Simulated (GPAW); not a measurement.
**LiGeN: second-harmonic generation and kin**

Wanted: χ(2) of LiGeN below and across the gap.

Method: DFT, LDA, plane-wave PAW (GPAW data sets), scalar-relativistic, independent-particle second-harmonic generation, in GPAW 26.7.0.

## (1) The structure

It takes space group P6_3mc (No. 186, hexagonal). The conventional cell has a = 3.012 Å, b = 3.012 Å, c = 9.419 Å, α = 90.00°, β = 90.00°, γ = 120.00°. Nearest to Ge lie 3 N at 2.00 Å. Nearest to N lie 3 Ge at 2.00 Å and 3 Li at 2.18 Å. Nearest to Li lie 3 N at 2.18 Å. Farther neighbours and most contacts between anions are not listed.

## (2) Ground state

The self-consistent density comes first; it also tells whether there is a gap, which decides the occupations and the need for a Drude term.

This step: DFT, LDA, plane-wave PAW (GPAW data sets), scalar-relativistic, ground state (GPAW 26.7.0).

gs.py

```python
from ase import Atoms
from ase.dft.bandgap import bandgap
from gpaw import GPAW, PW, FermiDirac

atoms = Atoms(['Ge', 'Ge', 'N', 'N', 'Li', 'Li'],
              cell=[[3.012408535488, -0.000000000029, 0.000000000000],
                    [-1.506204267719, 2.608822318324, 0.000000000000],
                    [0.000000000000, 0.000000000000, 9.419459000000]],
              scaled_positions=[[0.000000000000, 0.000000000000, 0.998023000000],
                                [0.000000000000, 0.000000000000, 0.498023000000],
                                [0.666666666667, 0.333333333333, 0.103223000000],
                                [0.333333333333, 0.666666666667, 0.603223000000],
                                [0.333333333333, 0.666666666667, 0.243392000000],
                                [0.666666666667, 0.333333333333, 0.743392000000]],
              pbc=[True, True, True])
atoms.calc = GPAW(mode=PW(450), xc='LDA', kpts={'size': (9, 9, 3), 'gamma': True},
                  occupations=FermiDirac(0.05), maxiter=150, txt='gs.txt')
print('energy (eV)', atoms.get_potential_energy())
print('Fermi level (eV)', atoms.calc.get_fermi_level())
print('valence electrons', atoms.calc.get_number_of_electrons())
print('gap (eV)', bandgap(atoms.calc, output=None)[0])
print('direct gap (eV)', bandgap(atoms.calc, direct=True, output=None)[0])
atoms.calc.write('gs.gpw')
```

Command:

```console
OMP_NUM_THREADS=1 python gs.py
```

Numbers of over 12 decimals in the logs are rounded to 6 here.

The log of the run:

```text
__  _  _
 | _ |_)|_||  |
 |__||  | ||/\| - 26.7.0

Versions:
  Python: 3.12.14
  ASE:    3.29.0
  Numpy:  2.5.5
  Scipy:  1.18.1
  Libxc:  7.0.0

Input parameters:
  mode=PW(ecut=450.000000),
  kpts=MonkhorstPack(size=(9, 9, 3), gamma=True),
  maxiter=150,
  occupations=Occupations(name='fermi-dirac', width=0.05, fixmagmom=False),
  xc=XC(name='LDA')

Diagonalizing LCAO Hamiltonian
Converting LCAO to pw mode

       Ge
[...]
|         14 |        13.253 |     0.000 |
|         15 |        13.253 |     0.000 |

Gap: 1.528 eV
Transition (v -> c):
  (s=0, k=8, n=9, [0.22, 0.00, 0.00]) -> (s=0, k=24, n=10, [0.44, 0.00, 0.00])
Direct/indirect transitions are different
Direct gap: 2.354 eV
Transition at: (s=0, k=24, n=9, [0.44, 0.00, 0.00])

--- standard output ---
energy (eV) -32.968993
Fermi level (eV) 6.020104
valence electrons 20.0
gap (eV) 1.527970
direct gap (eV) 2.353505
[key lines of the parts left out:]
Converged in 9 steps
Free energy:     -32.968993
dipole moment: (-9.867163, -17.090428, 29.239187)  # |e|*Ang
```

Run time: 10 s. Hardware: 1 thread of Arm Neoverse V2, shared host; peak memory 0.16 GiB.

This step gave:

```
energy                 : -32.97 eV
Fermi energy           : 6.020 eV
gap on the k-mesh      : 1.528 eV
direct gap on the mesh : 2.354 eV
electrons              : 20
```

There is a gap, 1.53 eV on this mesh (points off the mesh can give less).

## (3) Momentum matrix elements

First the matrix elements, on the mesh without point-group folding.

This step: DFT, LDA, plane-wave PAW (GPAW data sets), scalar-relativistic, bands at fixed density, momentum matrix elements (GPAW 26.7.0).

nlo.py

```python
from ase.dft.bandgap import bandgap
from gpaw import GPAW, FermiDirac
from gpaw.nlopt.matrixel import make_nlodata

calc = GPAW('gs.gpw').fixed_density(kpts={'size': (10, 10, 4), 'gamma': False}, nbands=38, convergence={'bands': 32},
                                    occupations=FermiDirac(0.001), symmetry={'point_group': False, 'time_reversal': True}, txt='nlo.txt')
print('gap (eV)', bandgap(calc, output=None)[0])
print('direct gap (eV)', bandgap(calc, direct=True, output=None)[0])
print('top band over the Fermi level (eV)', min(calc.get_eigenvalues(kpt=k)[31] for k in range(len(calc.get_ibz_k_points()))) - calc.get_fermi_level())
calc.write('nlo.gpw', mode='all')
make_nlodata('nlo.gpw', ni=0, nf=32).write('mml.npz')
```

Command:

```console
OMP_NUM_THREADS=1 python nlo.py
```

The log of the run:

```text
Diagonalizing LCAO Hamiltonian
Converting LCAO to pw mode
convergence criteria:
- Maximum integral of absolute [eigenst]ate change: 4e-08 eV^2 / valence electron
maximum number of iterations: 150

SCF iterations
|iter     |      energy | eigst |  dens |
|iter:   1||             | +2.61 |       |
|iter:   2||             | +1.03 |       |
|iter:   3||             | -0.09 |       |
[...]
|iter:   9||             | -6.20 |       |
|iter:  10||             | -6.90 |       |
|iter:  11||             | -7.42c|       |
SCF steps: 11
  __  _  _
 | _ |_)|_||  |
[...]
Python: 3.12.14
  ASE:    3.29.0
  Numpy:  2.5.5
  Scipy:  1.18.1
  Libxc:  7.0.0

Input parameters:
  mode=PW(ecut=450.000000),
  convergence={'bands': 32},
  gpts=array([15, 15, 48]),
  kpts=MonkhorstPack(size=(10, 10, 4), gamma=False),
  maxiter=150,
  nbands=38,
  occupations=Occupations(name='fermi-dirac', width=0.001, fixmagmom=False),
  parallel={},
  symmetry=Symmetry(point_group=False),
  xc=XC(name='LDA')

--- standard output ---
gap (eV) 1.568752
direct gap (eV) 2.405434
top band over the Fermi level (eV) 16.909849
At least 0.02 GB of memory is required on master.
Calculating momentum matrix elements for spin channel 0.
14.841318s |----------------------------------------| Time: 7.425s
```

Run time: 2.8 min. Hardware: 1 thread; peak memory 0.47 GiB.

This step gave:

| Quantity | Value |
| --- | --- |
| direct gap on the mesh | 2.405 eV |

## (4) Second-harmonic generation

χ(2) couples two photons to one and vanishes in a crystal with a centre of inversion.

This step: DFT, LDA, plane-wave PAW (GPAW data sets), scalar-relativistic, independent-particle second-harmonic generation (GPAW 26.7.0).

shg.py

```python
import numpy as np
from gpaw.mpi import world
from gpaw.nlopt.basic import NLOData
from gpaw.nlopt.shg import get_shg

nlodata = NLOData.load('mml.npz', comm=world)
w = np.linspace(0.05, 6, 121)
for pol in ['xxz', 'zxx', 'zzz']:
    x = get_shg(nlodata, freqs=w, eta=0.1, pol=pol, eshift=0, gauge='lg', out_name=f'shg_{pol}.npy')
    np.savetxt(f'shg_{pol}.txt', np.c_[w, x[1].real * 1e12, x[1].imag * 1e12], fmt='%.5g', header='eV, Re and Im chi(2) in pm/V')
```

Command:

```console
OMP_NUM_THREADS=1 python shg.py
```

The log of the run:

```text

--- standard output ---
Calculating SHG spectrum (in 1 cores).
Calculation in the lg gauge for element xxz.
At least 56.25 MB of memory is required.
51.336575s |----------------------------------------| Time: 25.550s

Calculating SHG spectrum (in 1 cores).
Calculation in the lg gauge for element zxx.
At least 56.25 MB of memory is required.
51.170301s |----------------------------------------| Time: 25.541s

Calculating SHG spectrum (in 1 cores).
Calculation in the lg gauge for element zzz.
At least 56.25 MB of memory is required.
51.159096s |----------------------------------------| Time: 25.521s
```

Wall time 77 s (1 thread); peak memory 0.1 GiB.

Numbers from this step:

```
largest chi(2) component at low energy : 83.79 pm/V
largest chi(2) at a resonance          : 626.0 pm/V
```

Sum at mesh points, not converged in k. The |χ(2)(−2ω;ω,ω)| by pump photon energy:

```
pump photon energy (eV)  xxz (pm/V)  zxx (pm/V)  zzz (pm/V)
                    0.2        78.6        31.1        85.4
                    0.4        82.1        33.9        91.0
                    0.6        88.8        39.6         102
                    0.8         100        50.6         121
                    1.0         121        74.4         157
                    1.2         171         123         252
                    1.4         254         196         473
                    1.6         206         262         592
                    1.8         157         169         454
                    2.0        81.5        40.8         285
                    2.2         124        81.9         211
                    2.4         187        74.9         209
                    2.6        83.4        56.6         350
                    2.8         129         308         468
                    3.0         129         197         546
                    3.2         133         274         415
                    3.4         105         151         495
                    3.6        81.7         157         617
                    3.8         126         321         285
                    4.0         119         268         300
                    4.2        27.8         227         365
                    4.4        38.5         352         154
                    4.6        26.5         321        93.6
                    4.8         114         294        22.9
                    5.0        70.1         342        60.0
                    5.2        75.7         451        60.2
                    5.4        43.9         229        30.0
                    5.6        39.4        48.2        86.2
                    5.8        56.2        20.2        34.6
                    6.0        49.3        31.3        35.3
```

## (5) Scissors in SHG of 1 eV

A scissors shift moves all empty bands up rigidly, as a cheap stand-in for the quasiparticle correction.

shg.py

```python
import numpy as np
from gpaw.mpi import world
from gpaw.nlopt.basic import NLOData
from gpaw.nlopt.shg import get_shg

nlodata = NLOData.load('mml.npz', comm=world)
w = np.linspace(0.05, 6, 121)
for pol in ['xxz', 'zxx']:
    x = get_shg(nlodata, freqs=w, eta=0.2, pol=pol, eshift=1, gauge='lg', out_name=f'shg_{pol}.npy')
    np.savetxt(f'shg_{pol}.txt', np.c_[w, x[1].real * 1e12, x[1].imag * 1e12], fmt='%.5g', header='eV, Re and Im chi(2) in pm/V')
```

Command:

```console
OMP_NUM_THREADS=1 python shg.py
```

The log of the run:

```text

--- standard output ---
Calculating SHG spectrum (in 1 cores).
Calculation in the lg gauge for element xxz.
At least 56.25 MB of memory is required.
51.386166s |----------------------------------------| Time: 25.594s

Calculating SHG spectrum (in 1 cores).
Calculation in the lg gauge for element zxx.
At least 56.25 MB of memory is required.
51.767302s |----------------------------------------| Time: 25.956s
```

The job ended after 52 s (1 thread; peak memory 0.1 GiB).

Numbers from this step:

```
largest chi(2) component at low energy : 48.07 pm/V
largest chi(2) at a resonance          : 236.0 pm/V
```

Sum at mesh points, not converged in k. The |χ(2)(−2ω;ω,ω)| by pump photon energy:

```
pump photon energy (eV)  xxz (pm/V)  zxx (pm/V)
                   0.25        48.6        17.7
                   0.50        50.5        19.1
                   0.75        54.0        21.8
                   1.00        59.8        26.6
                   1.25        69.4        35.4
                   1.50        86.5        53.2
                   1.75         120        82.6
                   2.00         136         111
                   2.25         108        84.1
                   2.50        77.8        27.9
                   2.75       100.0        27.4
                   3.00         109        15.7
                   3.25         101        57.6
                   3.50         168        52.3
                   3.75         133        36.1
                   4.00        26.3        30.4
                   4.25        72.2        90.8
                   4.50        66.0         170
                   4.75        59.3         196
                   5.00        53.1         218
                   5.25        40.5         230
                   5.50        40.9         210
                   5.75        39.9         232
                   6.00        26.7         136
```

The low-energy χ(2) xxz goes from 77.6 to 48.1 pm/V, at about the same cost with the bands' step included (this step alone took 52 s, against 77 s).

## (6) Results

- largest chi(2) component at low energy (second-harmonic generation, zzz): 83.8 pm/V
- largest chi(2) component at low energy (scissors in SHG of 1 eV, xxz): 48.1 pm/V

χ(2) at low energy, read on the largest component that both runs hold, moves in “scissors in SHG of 1 eV” (-38 %). The largest component at low energy is 83.8 pm/V; the highest resonance of the components run reaches 626 pm/V on the program's fine grid, a height that hangs on mesh and broadening. Heights and fine structure depend on the k-mesh and the broadening typed. These are independent-particle sums without local fields or excitons; the scissors shift is typed, and χ(2) falls as the gap grows. Far below the gap xxz and zxx should agree (Kleinman symmetry); they don't here, so these values are doubtful. Second-order sums converge slowly in k, and this mesh is coarse, so single components can be off by a large factor. Besides steps told in other documents, this task had 1 run with a known fault of program or setting; those not told in a step above aren't shown.

[Machine, clock and banner lines and Python warnings are left out of the logs.]

[Logs are printed without paths, hosts, clocks, repeated set-up lines and the standing remarks that a program may print on its own settings, such as how far it seeks lower states.]

[Hosts, paths, dates, database ids (printed as entryN), source tags and the programs' standing remarks are cut or masked in the printed files.]
